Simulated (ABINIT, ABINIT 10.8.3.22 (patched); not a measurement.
# A GW run on BN (Qingsongite) in ABINIT, with inputs changed

A base run on BN (Qingsongite), then changed inputs.

Calculated with ABINIT 10.8.3.22 (patched build); PBE and many-body steps on it, plane waves.

This is a report of a sequence of runs, with most program output left out.

### 1. Starting point

Symmetry: F-43m, No. 216, cubic system. The conventional cell has a = 3.615 Å, b = 3.615 Å, c = 3.615 Å, α = 90.00°, β = 90.00°, γ = 90.00°. Nearest to B lie 4 N at 1.57 Å. N has 4 B at 1.57 Å nearest. Farther neighbours and most contacts between anions are not listed.

The cell and positions come from the Crystallography Open Database and are kept as given unless a step says otherwise.

### 2. Screening, 6×6×6 mesh, 39 bands, screening to 152.4 eV

This step: ABINIT 10.8.3.22 (patched build); RPA screening on PBE, plane waves, norm-conserving pseudopotentials.

The RPA dielectric matrix is built and inverted for each q.

Input file run.abi:

```
acell 3*1.0 Angstrom
rprim 
  -0.000000000000 1.807500000000 1.807500000000
  1.807500000000 0.000000000000 1.807500000000
  1.807500000000 1.807500000000 -0.000000000000
ntypat 2
znucl 5 7
natom 2
typat 1 2
xred 
  0.000000000000 0.000000000000 0.000000000000
  0.250000000000 0.250000000000 0.250000000000
pp_dirpath "pseudos"
pseudos "B.upf, N.upf"
ecut 36
ngkpt 6 6 6
nshiftk 1
shiftk 0 0 0
kptopt 1
chksymbreak 0
istwfk *1
occopt 1
irdwfk 1
optdriver 3
nband 39
ecuteps 5.6
inclvkb 2
awtr 1
symchi 1
indata_prefix "in"
outdata_prefix "out"
tmpdata_prefix "tmp"
```

Run with:

```console
> abinit run.abi > log
```

The job ended after 29 s (1 MPI rank of Arm Neoverse N1, shared host; peak memory 0.12 GiB).

Numbers from this step:

| Property | Result |
| --- | --- |
| ε∞ with local fields, on this mesh, along the program's q direction | 4.397 |
| the same without local fields | 4.742 |
| plasma frequency | 30.56 eV |
| plane waves in the screening matrix | 59 |

Local fields lower ε∞ by 7 %. On a Γ-centred mesh this coarse the value itself is usually too large, while a short band sum pulls it down.

### 3. Base

The self-energy is evaluated for the states that the input lists, and the levels follow from it, in one-shot runs by the linearised quasiparticle equation.

This step: G0W0 on PBE, plane waves, norm-conserving pseudopotentials.

run.abi, as its differences from that of step 2:

```diff
@@ -23,8 +23,17 @@
 irdwfk 1
-optdriver 3
+optdriver 4
 nband 39
+gwcalctyp 0
+ecutsigx 36
+symsigma 1
+nkptgw 2
+kptgw 
+  0.0000000000 0.0000000000 0.0000000000
+  0.5000000000 0.5000000000 0.0000000000
+bdgw 
+  2 7
+  3 6
 ecuteps 5.6
-inclvkb 2
-awtr 1
-symchi 1
+irdscr 1
+ppmodel 1
 indata_prefix "in"
```

Run with:

```console
> abinit run.abi > log
```

Wall time 6 s (1 MPI rank); peak memory 0.12 GiB.

Numbers from this step:

```
G0W0 gap on the points computed              : 5.905 eV
starting gap on the mesh                     : 4.535 eV
k of the valence top                         : 0, 0, 0
k of the conduction bottom                   : 0.5, 0.5, 0
Z at the valence top                         : 0.829
Z at the conduction bottom                   : 0.855
least direct G0W0 gap on the computed points : 10.86 eV
```

The gap on the mesh goes from 4.54 eV to 5.90 eV, a correction of +1.37 eV.

### 4. Coulomb singularity

run.abi, as its differences from that of step 3:

```diff
@@ -38,2 +38,3 @@
 ppmodel 1
+gw_icutcoul 3
 indata_prefix "in"
```

Run with:

```console
> abinit run.abi > log
```

It took 5.7 s on 1 MPI rank; peak memory 0.12 GiB.

Numbers from this step:

| Item | Value |
| --- | --- |
| G0W0 gap on the points computed | 5.822 eV |
| starting gap on the mesh | 4.535 eV |
| k of the valence top | 0, 0, 0 |
| k of the conduction bottom | 0.5, 0.5, 0 |
| Z at the valence top | 0.834 |
| Z at the conduction bottom | 0.86 |
| least direct G0W0 gap on the computed points | 10.78 eV |

Against G0W0 in ABINIT (6×6×6 mesh, 39 bands, screening to 152.4 eV, Godby-Needs plasmon pole), the gap moves by −0.083 eV.

### 5. The runs together

Times are wall times on 1 MPI rank of Arm Neoverse N1, shared host, good to a factor of about two. A run's time includes the screening step that it read.

| run | mesh | bands | screening cutoff (eV) | DFT gap (eV) | gap on the mesh (eV) | direct (eV) | ε∞ used | time |
| --- | --- | --- | --- | --- | --- | --- | --- | --- |
| base | 6×6×6 | 39 | 152.4 | 4.535 | 5.905 | 10.862 | 4.40 | 35 s |
| Coulomb singularity | 6×6×6 | 39 | 152.4 | 4.535 | 5.822 | 10.780 | 4.40 | 35 s |

### 6. Outcome

```
base                : 5.905 eV
Coulomb singularity : 5.822 eV
known limits        : not at the basis limit; coarse k mesh
```

**Reading.** Coulomb singularity: −0.083 eV against base (keys changed: gw_icutcoul). Bands and cutoff are finite, so the gap is not at the basis limit. The miss can reach some tenths of an eV and take either sign; the mesh is an error of its own. In the G0W0 runs levels were corrected at 2 k points alone, so a gap called «on the mesh» is the least over those, and an edge elsewhere would be missed. The 6×6×6 mesh is coarse for this cell, which bears on the long-range parts of exchange and screening.

[Paths, hosts, dates, memory and timing lines, banners, echoed tables and standing remarks are left out of the program output.]

[Logs are printed without paths, hosts, clocks, repeated set-up lines and the standing remarks that a program may print on its own settings, such as how far it seeks lower states.]

[Runs of the session that timed out or met a known fault of the program may be left out.]

[Hosts, paths, dates, database ids (printed as entryN), source tags and the programs' standing remarks are cut or masked in the printed files.]

[G0W0 gaps are taken among the corrected bands and points alone; a level outside them can change the order at an edge.]

[Where the unnamed code stands beside ABINIT at settings called matched, ABINIT's density can come from a denser mesh and the files from another edition; pairs whose starting gaps differed by over 0.03 eV were left out, so agreement reads better than it is.]
